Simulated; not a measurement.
# C_S (+1) in a 54-atom cell of ZnS (F-43m), part 2 of 2

One charge state (+1) of a substitutional impurity in ZnS (F-43m), run in a cell of 54 host atoms with 1 S taken out and 1 C put in.

Plane-wave PAW DFT, r2SCAN; relaxation and single points of a defect supercell at fixed charge in a uniform background.

So far: The starting structure; Relaxation, r2SCAN.

## 3. Single point

Level of this step: plane-wave PAW DFT, r2SCAN; single point of a charged defect supercell on the structure relaxed with r2SCAN; PAW set soft_1.

Defect states can disperse in a cell of this size, so the energy is taken again at a 2×2×2 shifted mesh, on the relaxed structure. This run also reports how far each state near the gap is spread, and the spin density at the nuclei.

The sampling is now a 2×2×2 shifted mesh.

qp1_M3.point/input.yaml reads:

```yaml
crystal:
  checkpoint: "../qp1_M3.relax.run"
  host: checkpoint
total_charge: 1
basis:
  ecutwfc: 500
  xc_grid: 2
hamiltonian:
  xc: r2scan
  pseudopotentials: { kind: paw, paw: { folder: soft_1 } }
kpoints:
  mp_grid: { grid: [2, 2, 2], shift: [0.5, 0.5, 0.5] }
magnetization:
  spin_polarized: true
  initial_magnetization: 3
  spin_locking: { lock_magnetization: hard }
scf:
  occupations: { method: fermi_dirac, width: 0.01 }
  max_iter: 60
output:
  forces: true
  eigenvalues: true
  charged_corrections:
    epsilon: 6.09
    static_epsilon: 9.21
    defect_position: [0.25, 0.583333, 0.583333]
  eigenstates: { localisation: true }
  populations: true
  efg: {}
checkpoint:
  read: "../qp1_M3.relax.run"
  write: "../qp1_M3.point.run"
  compress: false
  write_wavefunctions: false
  write_every: 100000
```

Command:

```bash
$ dft run input.yaml --threads 4 --pin off --max-ram 15073MiB --backend cpu --events-out ev --progress --plain --runs-dir out
```

Numbers of over 12 decimals in the logs are rounded to 6 here.

Log:

```text
[...]
crystal.checkpoint: the structure is that of <dir>, a `relax` run, at its step 6: its result, under r2scan at a charge of 1 e; 54 atoms read, 0 with a starting moment; crystal.structure_sha256 for this input is
[...]
Crystal: 54 atoms, lattice volume = 1057.178 Å³
Basis set: ecut = 500 eV, 26813 PW (Γ), exchange–correlation on 180×180×180 points (8 copies of the dense FFT grid, shifted against one another)
Bands: 297, of which v1, the nominal top of the filled ones, is band 242 counted from 1 (241 counted from 0)
Symmetry: 1 space group operations
[...]
k-points: 4 of 8 (time reversal used)
[...]
Stability of the state it starts from, as read at its close in the collinear treatment: not read, because the mixer in use, unlike msr1, does not test its closes by its own steps (another_mixer); its run was given moments
Starting moments: Σ|m| = 3 μB on 54 of 54 sites; this step starts from the density that it was given
[...]
SCF iter  12: F=-113648.095740 eV  HF=-113648.095740 eV  |F-HF|=1.80e-8  |Δ(HF+E_count)|=   4.00e-8  Δρ=7.81e-7 (↑7.23e-7 ↓7.81e-7)  dr2=1.67e-8  dr2_τ=1.36e-10  dr2_m=1.01e-9  M=3.000 μB ∫|m|=3.152 μB  ethr=2.07e-11  ⟨swp⟩=3.8  Hψ=6443  notcnv=0
SCF 1 converged in 12 iterations: F = -113648.095740 eV  dr2 = 1.67e-8
[...]
this state was not tested for a lower state beside it, because the mixer in use, unlike msr1, does not test its closes by its own steps (another_mixer; see scf.mixing.algorithm and scf.lower_state_search)
SCF converged after 12 iterations
Magnetization: 3.0000 μB (243.0000 up, 240.0000 down)
Absolute magnetization: 3.1583 μB (∫|ρ↑−ρ↓|, with the PAW one-centre terms)
[...]
Per-site moments (μB) at R_I (Å): [(0.000173659, 0.958314), (0.00744531, 0.958658), (0.000745264, 0.956486), [... 51 left out ...]
Free energy (F): -113648.095740 eV
[...]
Internal energy: -113648.095740 eV  (E = F + TS)
E sigma→0 (E₀):  -113648.095740 eV
Fermi energy:    5.538454 (↑ 6.993093, ↓ 5.500059) eV
[...]
--- Forces (eV/Å), atoms counted from 1 ---
  atom   1  Zn     0.02467376     0.02401106     0.02470730
  atom   2  S     -0.01400388    -0.02469726    -0.02545353
  [... 1 atom left out ...]
  atom   4  S     -0.02120184    -0.07149749    -0.02075547
  [... 1 atom left out ...]
  atom   6  S     -0.00335753    -0.05479533     0.00265630
  [... 1 atom left out ...]
  atom   8  S     -0.01937189    -0.02089378    -0.06986253
  [... 1 atom left out ...]
  atom  10  C      0.07715601     0.07700626     0.07676247
  [... 6 atoms left out ...]
  atom  17  Zn     0.11822891    -0.04677613    -0.04974398
  [... 4 atoms left out ...]
  atom  22  S      0.00291327    -0.05339002    -0.00479613
  [... 6 atoms left out ...]
  atom  29  Zn    -0.04764730     0.11799649    -0.04889930
  [... 3 atoms left out ...]
  atom  33  Zn    -0.05046612    -0.04866773     0.12030150
  [... 1 atom left out ...]
  atom  35  Zn     0.00861222     0.00798083     0.00976099
  [... 10 atoms left out ...]
  atom  46  S     -0.06925363    -0.02066074    -0.02096700
  [... 8 atoms left out ...]
  max |Σ_I F_I| component: 1.19e-3 eV/Å
--- PAW observables at the nuclei: V_zz in 10²¹ V/m², potentials from the cell's mean, atoms counted from 1 ---
  [... 6 lines on atoms farther from the defect left out ...]
  atom   4  S  V_zz =    +3.134198   η = 0.0053   by run symmetry: allowed
            electrostatic potential = -1632.434059 V   contact ρ = 19866.177082 e/Å³   contact ρ_s (e/Å³): all electrons +0.201085, valence +0.185865
  [... 2 lines on atoms farther from the defect left out ...]
  atom   6  S  V_zz =    +2.997089   η = 0.0999   by run symmetry: allowed
[...]
atom   8  S  V_zz =    +3.137960   η = 0.0062   by run symmetry: allowed
[...]
atom  10  C  V_zz =    +0.170462   η = 0.0044   by run symmetry: allowed
[...]
atom  17  Zn V_zz =    +3.926046   η = 0.0815   by run symmetry: allowed
[...]
atom  22  S  V_zz =    +2.995031   η = 0.0979   by run symmetry: allowed
[...]
atom  29  Zn V_zz =    +3.925338   η = 0.0805   by run symmetry: allowed
[...]
atom  33  Zn V_zz =    +3.903126   η = 0.0835   by run symmetry: allowed
[...]
atom  35  Zn V_zz =    +5.951800   η = 0.0021   by run symmetry: allowed
[...]
atom  46  S  V_zz =    +3.132845   η = 0.0040   by run symmetry: allowed
[...]
--- Charged-cell corrections in eV (Makov–Payne, q = +1.000 e, ε = 6.090 of the electrons, 9.210 with the ions) ---
[...]
E_corr1          = +0.335193  (monopole, q²α_M/2εL)
  F Makov-Payne    = n/a  (the rows are of the electrons' constant alone; dft place-levels tells what screens the charge)
[...]
--- Band table (eV; the first three rows and the last of 8) ---
[...]
[... further k-points left out ...]
--- Löwdin populations: 54 sites ---
  site symbol       q [e]    m [muB]
     0     Zn     10.6711     0.0000
     1      S      7.1184     0.0108
  [... 1 atom left out ...]
     3      S      7.0989     0.0636
  [... 1 atom left out ...]
     5      S      7.0991     0.0614
  [... 1 atom left out ...]
     7      S      7.0989     0.0637
  [... 1 atom left out ...]
     9      C      5.0288     2.1490
  [... 6 atoms left out ...]
    16     Zn     10.6601     0.0019
  [... 4 atoms left out ...]
    21      S      7.0991     0.0613
  [... 6 atoms left out ...]
    28     Zn     10.6601     0.0019
  [... 3 atoms left out ...]
    32     Zn     10.6601     0.0019
  [... 1 atom left out ...]
    34     Zn     10.6701     0.0017
  [... 10 atoms left out ...]
    45      S      7.0989     0.0636
  [... 8 atoms left out ...]
  spilling = 0.010284 (of n_electrons = 483.000000)
```

The job ended after 7.5 min (4 threads of Arm Neoverse V1, shared host; peak memory 8.1 GiB; 29 min of CPU time).

Under r2SCAN at a 2×2×2 shifted mesh the largest force component on this structure is 0.12 eV/Å, so it isn't at rest in these settings.

From eigenstates.tsv, first k-point; energies on the run's zero. The participation number counts the atoms that a state is spread over, of 54; bands count from 0.

| spin | band | energy (eV) | occupation | participation | largest share on | share |
| --- | --- | --- | --- | --- | --- | --- |
| down | 234 | 4.818 | 1.00 | 35.4 | S14 | 0.04 |
| down | 235 | 4.921 | 1.00 | 35.9 | S38 | 0.05 |
| down | 236 | 4.967 | 1.00 | 37.2 | S32 | 0.05 |
| down | 237 | 4.967 | 1.00 | 37.2 | S24 | 0.04 |
| down | 238 | 5.333 | 1.00 | 33.4 | S42 | 0.05 |
| down | 239 | 5.333 | 1.00 | 33.4 | S50 | 0.05 |
| down | 240 | 6.062 | 0.00 | 4.1 | C10 | 0.46 |
| down | 241 | 6.119 | 0.00 | 4.9 | C10 | 0.42 |
| down | 242 | 6.119 | 0.00 | 4.9 | C10 | 0.42 |
| down | 243 | 8.687 | 0.00 | 53.1 | C10 | 0.03 |
| down | 244 | 9.419 | 0.00 | 52.9 | Zn23 | 0.02 |
| up | 237 | 4.794 | 1.00 | 34.5 | S20 | 0.04 |
| up | 238 | 4.923 | 1.00 | 41.3 | S38 | 0.04 |
| up | 239 | 4.997 | 1.00 | 42.3 | S32 | 0.03 |
| up | 240 | 4.997 | 1.00 | 42.3 | S24 | 0.03 |
| up | 241 | 5.410 | 1.00 | 40.0 | S42 | 0.04 |
| up | 242 | 5.410 | 1.00 | 40.0 | S50 | 0.04 |
| up | 243 | 8.569 | 0.00 | 49.8 | C10 | 0.04 |
| up | 244 | 9.354 | 0.00 | 49.3 | Zn29 | 0.03 |
| up | 245 | 9.504 | 0.00 | 46.5 | Zn1 | 0.03 |
| up | 246 | 9.629 | 0.00 | 32.7 | Zn35 | 0.09 |
| up | 247 | 9.755 | 0.00 | 50.1 | Zn19 | 0.03 |

Under r2SCAN at the first k-point of a 2×2×2 shifted mesh, the highest filled state is spin up, spread over 40 of 54 atoms, and the lowest empty one, 0.65 eV above it, is spin down, spread over 4 of 54 atoms.

Valence electrons by atom (Löwdin), nearest atoms first, with the excess over far atoms of the same element, which can also hold differences between inequivalent host sites (the log counts sites from 0):

| atom | distance from the centre (Å) | electrons | excess |
| --- | --- | --- | --- |
| C10 | 0.05 | 5.029 | - |
| Zn29 | 2.23 | 10.660 | -0.013 |
| Zn33 | 2.23 | 10.660 | -0.013 |
| Zn17 | 2.23 | 10.660 | -0.013 |
| Zn35 | 2.28 | 10.670 | -0.003 |
| S4 | 3.77 | 7.099 | -0.023 |
| S22 | 3.77 | 7.099 | -0.022 |
| S8 | 3.77 | 7.099 | -0.023 |

The largest moments in the atoms' spheres: C10 1.34, Zn33 0.05, Zn17 0.05, Zn29 0.05, Zn35 0.04, S8 0.04 μB.

Contact couplings A = (2/3) μ0 ge μB gN μN ρs / (2S h), for each element's most abundant magnetic isotope:

```csv
atom,isotope,distance from the centre (Å),contact spin density (e/Å³),A (MHz)
C10,13C,0.05,1.22,67.6
Zn17,67Zn,2.23,-0.361,-5.0
Zn29,67Zn,2.23,-0.360,-5.0
Zn33,67Zn,2.23,-0.357,-4.9
Zn35,67Zn,2.28,-0.307,-4.2
S4,33S,3.77,0.201,3.4
S8,33S,3.77,0.201,3.4
S46,33S,3.78,0.201,3.4
S48,33S,3.78,0.165,2.8
S14,33S,3.78,0.165,2.8
```

From the caveats of place-levels on the r2SCAN run of this state at a 2×2×2 shifted mesh, each cut to its opening words:

- charge +1 (3 μB): its alignment with the host at atomic sites is doubtful: the mean over the far sites moves by -0.1301 eV from their farther parts to their nearer, more than [...]
- charge +1 (3 μB): flagged: stability check not made

## 4. Summary of results

```json
{
 "charge": "+1",
 "total moment": "3.00 μB, locked in the input",
 "energy gained in the first finished relaxation of this state as set up": "0.57 eV, from the randomly displaced start",
 "largest displacement from the ideal sites": "0.10 Å",
 "neighbours of C10": "Zn 2.21, Zn 2.21, Zn 2.21, Zn 2.34, S 3.73, S 3.73, S 3.73, S 3.78, S 3.78, S 3.78, S 3.78, S 3.78, S 3.78 Å",
 "move of C10 off its site": "0.05 Å",
 "highest filled state at the first k-point": "spin up, spread over 40 of 54 atoms",
 "lowest empty state at the first k-point": "0.65 eV above it, spin down, spread over 4 of 54 atoms",
 "largest moment in an atom's sphere": "1.34 μB on C10",
 "largest contact hyperfine coupling": "68 MHz (13C, C10)"
}
```

**Reading.** At charge +1 the cell relaxes by 0.57 eV from its start (a figure that depends in part on that start) in its first finished relaxation; after the last one (r2SCAN) atoms stand up to 0.10 Å from the ideal sites; at the first k-point the highest filled state is spread over 40 of 54 atoms and the lowest empty one lies 0.65 eV above it. place-levels (r2SCAN) holds charge +1 at 3 μB (lowest) and 1 μB (0.13 eV over the lowest), and puts (+1/0) at -0.08 eV above the valence top, with a gap of 2.70 eV. The energy fell by 0.570 eV from the randomly displaced start; against the sites as typed, Zn33 ends farthest off, by 0.10 Å, once the mean shift is taken out. Against a neutral run at the same places, place-levels reads the difference in charge as narrow (0.54 Å where it is widest against the cell, wide from 1.62 Å); the carrier so read can be that of either run. Limits: r2SCAN makes the gap too small and tends to spread out bound carriers; force components of up to 0.12 eV/Å remain in a run at the final settings.

[Logs are printed without paths, hosts, clocks, repeated set-up lines and the standing remarks that a program may print on its own settings, such as how far it seeks lower states.]

[Hosts, paths, dates, database ids (printed as entryN), source tags and the programs' standing remarks are cut or masked in the printed files.]

[A defect's name tells the site on which it was built; relaxed atoms can leave that site.]

[For some hosts the program warned that the k-mesh of the response run may be too coarse for force constants and the static dielectric constant; such warnings are not shown here.]
